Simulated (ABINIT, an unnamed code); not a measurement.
# Quasiparticle gap of Sr3BiN (Pm-3m) in ABINIT

How does a plane-wave GW calculation on Sr3BiN (Pm-3m) run from the first input to the gap?

Program: ABINIT 10.8.3. Level of theory: LDA and many-body steps on it, plane waves. Results are calculated unless marked as measured.

### Step 1. Starting point

The structure is cubic, space group Pm-3m (No. 221). The conventional cell has a = 5.235 Å, b = 5.235 Å, c = 5.235 Å, α = 90.00°, β = 90.00°, γ = 90.00°. Sr has 2 N at 2.62 Å nearest. Bi has 12 Sr at 3.70 Å nearest. Nearest to N lie 6 Sr at 2.62 Å. Farther neighbours and most contacts between anions are not listed.

The cell and positions are those that the Materials Project relaxed with its own functionals (PBE, PBE+U or r2SCAN), kept fixed. Spin-orbit coupling is left out unless a step names it.

### Step 2. Ground state

This step: ABINIT 10.8.3; DFT, LDA, plane waves, norm-conserving pseudopotentials.

The ground-state density comes first.

run.abi

```
acell 3*1.0 Angstrom
rprim 
  5.234939930000 0.000000000000 0.000000000000
  0.000000000000 5.234939930000 0.000000000000
  0.000000000000 0.000000000000 5.234939930000
ntypat 3
znucl 38 83 7
natom 5
typat 1 1 1 2 3
xred 
  0.500000000000 0.500000000000 0.000000000000
  0.000000000000 0.500000000000 0.500000000000
  0.500000000000 0.000000000000 0.500000000000
  0.000000000000 0.000000000000 0.000000000000
  0.500000000000 0.500000000000 0.500000000000
pp_dirpath "pseudos"
pseudos "Sr.upf, Bi.upf, N.upf"
ecut 36
ngkpt 4 4 4
nshiftk 1
shiftk 0 0 0
kptopt 1
chksymbreak 0
nband 35
occopt 1
tolvrs 1e-10
nstep 60
prtwf 0
optforces 0
optstress 0
indata_prefix "in"
outdata_prefix "out"
tmpdata_prefix "tmp"
```

Launch:

```console
$ OMP_NUM_THREADS=1 mpirun -n 8 abinit run.abi > log
```

Numbers of over 12 decimals in the logs are rounded to 6 here.

What it wrote:

```text
.Version 10.8.3 of ABINIT. v10.8.2 released Aug 2026.

 Symmetries : space group Pm -3 m (#221); Bravais cP (primitive cubic)
================================================================================
 Values of the parameters that define the memory need of the present run
     intxc =       0    ionmov =       0      iscf =       7    lmnmax =       6
     lnmax =       6     mgfft =      54  mpssoang =       3    mqgrid =    3001
     natom =       5  nloc_mem =       1    nspden =       1   nspinor =       1
    nsppol =       1      nsym =      48    n1xccc =    2501    ntypat =       3
    occopt =       1   xclevel =       1
-    mband =          35        mffmem =           1         mkmem =           2
       mpw =       10003          nfft =      157464          nkpt =          10
================================================================================
  Rough estimation (10% accuracy) of disk space for files :
================================================================================

--------------------------------------------------------------------------------
------------- Echo of variables that govern the present computation ------------
--------------------------------------------------------------------------------
 -outvars: echo values of preprocessed input variables --------
            acell      1.8897261259E+00  1.8897261259E+00  1.8897261259E+00 Bohr

      chksymbreak           0
             ecut      3.60000000E+01 Hartree
-          fftalg         312

              ixc       -1012
              kpt      0.00000000E+00  0.00000000E+00  0.00000000E+00
                       2.50000000E-01  0.00000000E+00  0.00000000E+00
                       5.00000000E-01  0.00000000E+00  0.00000000E+00
                       2.50000000E-01  2.50000000E-01  0.00000000E+00
                       5.00000000E-01  2.50000000E-01  0.00000000E+00
                       5.00000000E-01  5.00000000E-01  0.00000000E+00
                       2.50000000E-01  2.50000000E-01  2.50000000E-01
                       5.00000000E-01  2.50000000E-01  2.50000000E-01
                       5.00000000E-01  5.00000000E-01  2.50000000E-01
                       5.00000000E-01  5.00000000E-01  5.00000000E-01
         kptrlatt        4    0    0      0    4    0      0    0    4
          kptrlen      3.95704110E+01
P           mkmem           2
            natom           5
            nband          35
            ngfft          54      54      54
             nkpt          10
            nstep          60
             nsym          48
           ntypat           3
              occ      2.000000  2.000000  2.000000  2.000000  2.000000  2.000000
                       2.000000  2.000000  2.000000  2.000000  2.000000  2.000000
                       2.000000  2.000000  2.000000  2.000000  2.000000  2.000000
                       2.000000  2.000000  2.000000  2.000000  2.000000  2.000000
                       2.000000  2.000000  2.000000  2.000000  2.000000  0.000000
                       0.000000  0.000000  0.000000  0.000000  0.000000
        optforces           0
        optstress           0
            prtwf           0
            rprim      5.2349399300E+00  0.0000000000E+00  0.0000000000E+00
                       0.0000000000E+00  5.2349399300E+00  0.0000000000E+00
[...]
spgroup         221

           tolvrs      1.00000000E-10

             xred      5.0000000000E-01  5.0000000000E-01  0.0000000000E+00
[...]
znucl       38.00000   83.00000    7.00000

================================================================================

 chkinp: Checking input parameters for consistency.

================================================================================
== DATASET  1 ==================================================================
-   mpi_nproc: 8, omp_nthreads: 1 (-1 if OMP is not activated)
-    --> not optimal distribution: autoparal keyword recommended in input file <--

--- !DatasetInfo
iteration_state: {dtset: 1, }
dimensions: {natom: 5, nkpt: 10, mband: 35, nsppol: 1, nspinor: 1, nspden: 1, mpw: 10003, }
cutoff_energies: {ecut:  36.0, pawecutdg:  -1.0, }
electrons: {nelect:   5.80000000E+01, charge:   0.00000000E+00, occopt:   1.00000000E+00, tsmear:   1.00000000E-02, }

 Real(R)+Recip(G) space primitive vectors, cartesian coordinates (Bohr,Bohr^-1):
 R(1)=  9.8926028  0.0000000  0.0000000  G(1)=  0.1010856  0.0000000  0.0000000
 R(2)=  0.0000000  9.8926028  0.0000000  G(2)=  0.0000000  0.1010856  0.0000000
 R(3)=  0.0000000  0.0000000  9.8926028  G(3)=  0.0000000  0.0000000  0.1010856
 Unit cell volume ucvol=  9.6812561E+02 bohr^3
 Angles (23,13,12)=  9.00000000E+01  9.00000000E+01  9.00000000E+01 degrees

 getcut: wavevector=  0.0000  0.0000  0.0000  ngfft=  54  54  54
         ecut(hartree)=     36.000   => boxcut(ratio)=   2.02100

--- Pseudopotential description ------------------------------------------------
- Sr Generated using ONCVPSP code by D. R. Hamann
- 38.00000  10.00000  180309                  znucl, zion, pspdat
12 -1012 2 -1 1812                            pspcod,pspxc,lmax,lloc,mmax
     nproj     2     2     2
  pspatm : epsatm=   12.22067766
         --- l  ekb(1:nproj) -->
[...]
pspatm: atomic psp has been read  and splines computed

- Bi Generated using ONCVPSP code by D. R. Hamann
- 83.00000  23.00000  180309                  znucl, zion, pspdat
12 -1012 2 -1 1454                            pspcod,pspxc,lmax,lloc,mmax
     nproj     2     2     2
  pspatm : epsatm=   28.50282335
         --- l  ekb(1:nproj) -->
[...]
pspatm: atomic psp has been read  and splines computed

- N Generated using ONCVPSP code by D. R. Hamann
-  7.00000   5.00000  180309                  znucl, zion, pspdat
12 -1012 1 -1 1058                            pspcod,pspxc,lmax,lloc,mmax
     nproj     2     2     0
  pspatm : epsatm=    5.30777321
         --- l  ekb(1:nproj) -->
[...]
pspatm: atomic psp has been read  and splines computed

   4.08741251E+03                                ecore*ucvol(ha*bohr**3)
--------------------------------------------------------------------------------

_setup2: Arith. and geom. avg. npw (full set) are    9987.297    9987.288

================================================================================

--- !BeginCycle
iteration_state: {dtset: 1, }
solver: {iscf: 7, nstep: 60, nline: 4, wfoptalg: 0, }
tolerances: {tolvrs: 1.00E-10, }

     iter   Etot(hartree)      deltaE(h)  residm     vres2
 ETOT  1  -344.83296099393    -3.448E+02 1.318E-01 3.110E+03
 ETOT  2  -344.29259195407     5.404E-01 3.234E-02 5.649E+03
 ETOT  3  -345.43332486666    -1.141E+00 1.720E-01 6.178E+02
 ETOT  4  -345.52818985618    -9.486E-02 2.740E-03 7.651E+00
 ETOT  5  -345.47888607381     4.930E-02 2.019E-03 3.231E+02
 ETOT  6  -345.52969028303    -5.080E-02 2.440E-04 1.115E+00
 ETOT  7  -345.52955078258     1.395E-04 3.330E-05 2.901E+00
 ETOT  8  -345.52988139382    -3.306E-04 1.281E-05 1.147E-01
 ETOT  9  -345.52991103607    -2.964E-05 2.255E-06 1.448E-02
 ETOT 10  -345.52991283288    -1.797E-06 8.062E-06 5.819E-04
 ETOT 11  -345.52991294002    -1.071E-07 5.317E-07 1.070E-05
 ETOT 12  -345.52991294286    -2.835E-09 3.155E-06 1.505E-07
 ETOT 13  -345.52991294285     8.299E-12 2.318E-07 2.720E-10
 ETOT 14  -345.52991294285     1.876E-12 1.274E-06 1.474E-11

 At SCF step   14       vres2   =  1.47E-11 < tolvrs=  1.00E-10 =>converged.

--- !ResultsGS
iteration_state: {dtset: 1, }
comment   : Summary of ground state results
lattice_vectors:
- [  9.8926028,   0.0000000,   0.0000000, ]
- [  0.0000000,   9.8926028,   0.0000000, ]
- [  0.0000000,   0.0000000,   9.8926028, ]
lattice_lengths: [   9.89260,    9.89260,    9.89260, ]
lattice_angles: [ 90.000,  90.000,  90.000, ] # degrees, (23, 13, 12)
lattice_volume:   9.6812561E+02
convergence: {deltae:  1.876E-12, res2:  1.474E-11, residm:  1.274E-06, diffor:  0.000E+00, }
etotal    :  -3.45529913E+02
entropy   :   0.00000000E+00
fermie    :   2.56169248E-01
cartesian_stress_tensor: null
pressure_GPa: null
xred      :
- [  5.0000E-01,   5.0000E-01,   0.0000E+00, Sr]
- [  0.0000E+00,   5.0000E-01,   5.0000E-01, Sr]
- [  5.0000E-01,   0.0000E+00,   5.0000E-01, Sr]
- [  0.0000E+00,   0.0000E+00,   0.0000E+00, Bi]
- [  5.0000E-01,   5.0000E-01,   5.0000E-01,  N]
cartesian_forces: null
force_length_stats: {min: null, max: null, mean: null, }

 Integrated electronic density in atomic spheres:
 ------------------------------------------------
 Atom  Sphere_radius  Integrated_density
[...]
================================================================================

 ----iterations are completed or convergence reached----

 Mean square residual over all n,k,spin=   37.589E-10; max=  12.744E-07
 reduced coordinates (array xred) for    5 atoms
[...]
0.000000000000      0.500000000000      0.500000000000
       0.500000000000      0.000000000000      0.500000000000
       0.000000000000      0.000000000000      0.000000000000
       0.500000000000      0.500000000000      0.500000000000
 rms dE/dt=  0.0000E+00; max dE/dt=  0.0000E+00; dE/dt below (all hartree)
    1       0.000000000000      0.000000000000      0.000000000000
    2       0.000000000000      0.000000000000      0.000000000000
    3       0.000000000000      0.000000000000      0.000000000000
    4       0.000000000000      0.000000000000      0.000000000000
    5       0.000000000000      0.000000000000      0.000000000000

 cartesian coordinates (angstrom) at end:
    1      2.617470     2.617470     0.000000
    2      0.000000     2.617470     2.617470
    3      2.617470     0.000000     2.617470
    4      0.000000     0.000000     0.000000
    5      2.617470     2.617470     2.617470
 length scales=  1.889726125908  1.889726125908  1.889726125908 bohr
              =  1.000000000000  1.000000000000  1.000000000000 angstroms
 prteigrs : about to open file out_EIG
 Fermi (or HOMO) energy (hartree) =   0.25617   Average Vxc (hartree)=  -0.35889
 Eigenvalues (hartree) for nkpt=  10  k points:
 kpt#   1, nband= 35, wtk=  0.01563, kpt=  0.0000  0.0000  0.0000 (reduced coord)
  -5.34837   -3.06747   -3.06747   -3.06747   -1.03006   -1.02648   -1.02648   -0.54174
  -0.54174   -0.54174   -0.54156   -0.54156   -0.38127   -0.38127   -0.38127   -0.37147
  -0.37147   -0.37147   -0.35804   -0.35804   -0.35804   -0.17185   -0.11965    0.22299
   0.22299    0.22299    0.25617    0.25617    0.25617    0.26567    0.26567    0.26673
   0.30472    0.30472    0.30472
 prteigrs : prtvol=0 or 1, do not print more k-points.

--- !EnergyTerms
iteration_state     : {dtset: 1, }
comment             : Components of total free energy in Hartree
kinetic             :  9.93138226339016E+01
hartree             :  9.62103725542494E+01
xc                  : -6.35188540781797E+01
Ewald energy        : -1.91540575268055E+02
psp_core            :  4.22198572217128E+00
local_psp           : -3.17749561251569E+02
non_local_psp       :  2.75328967446320E+01
total_energy        : -3.45529912942849E+02
total_energy_eV     : -9.40234792062806E+03
band_energy         : -4.54977763518852E+01

== END DATASET(S) ==============================================================
================================================================================

 -outvars: echo values of variables after computation  --------
           etotal     -3.4552991294E+02
            nband          35
             nkpt          10
          spgroup         221
 [... the other variables as echoed above ...]

 Calculation completed.
```

It took 39 s on 8 MPI ranks of Arm Neoverse V1, shared host; peak memory 0.77 GiB.

This step gave:

| Quantity | Value |
| --- | --- |
| total energy | -9402.3479 eV |
| gap | 0.2585 eV |
| k of the valence top | 0, 0, 0 |
| k of the conduction bottom | 0, 0, 0 |
| least direct gap | 0.2585 eV |

The gap is direct, at Γ.

(Part 1 of 3 ends here.)

[Paths, hosts, dates, memory and timing lines, banners, echoed tables and standing remarks are left out of the program output.]

[Logs are printed without paths, hosts, clocks, repeated set-up lines and the standing remarks that a program may print on its own settings, such as how far it seeks lower states.]

[Runs of the session that timed out or met a known fault of the program may be left out.]

[Hosts, paths, dates, database ids (printed as entryN), source tags and the programs' standing remarks are cut or masked in the printed files.]

[G0W0 gaps are taken among the corrected bands and points alone; a level outside them can change the order at an edge.]

[Where the unnamed code stands beside ABINIT at settings called matched, ABINIT's density can come from a denser mesh and the files from another edition; pairs whose starting gaps differed by over 0.03 eV were left out, so agreement reads better than it is.]
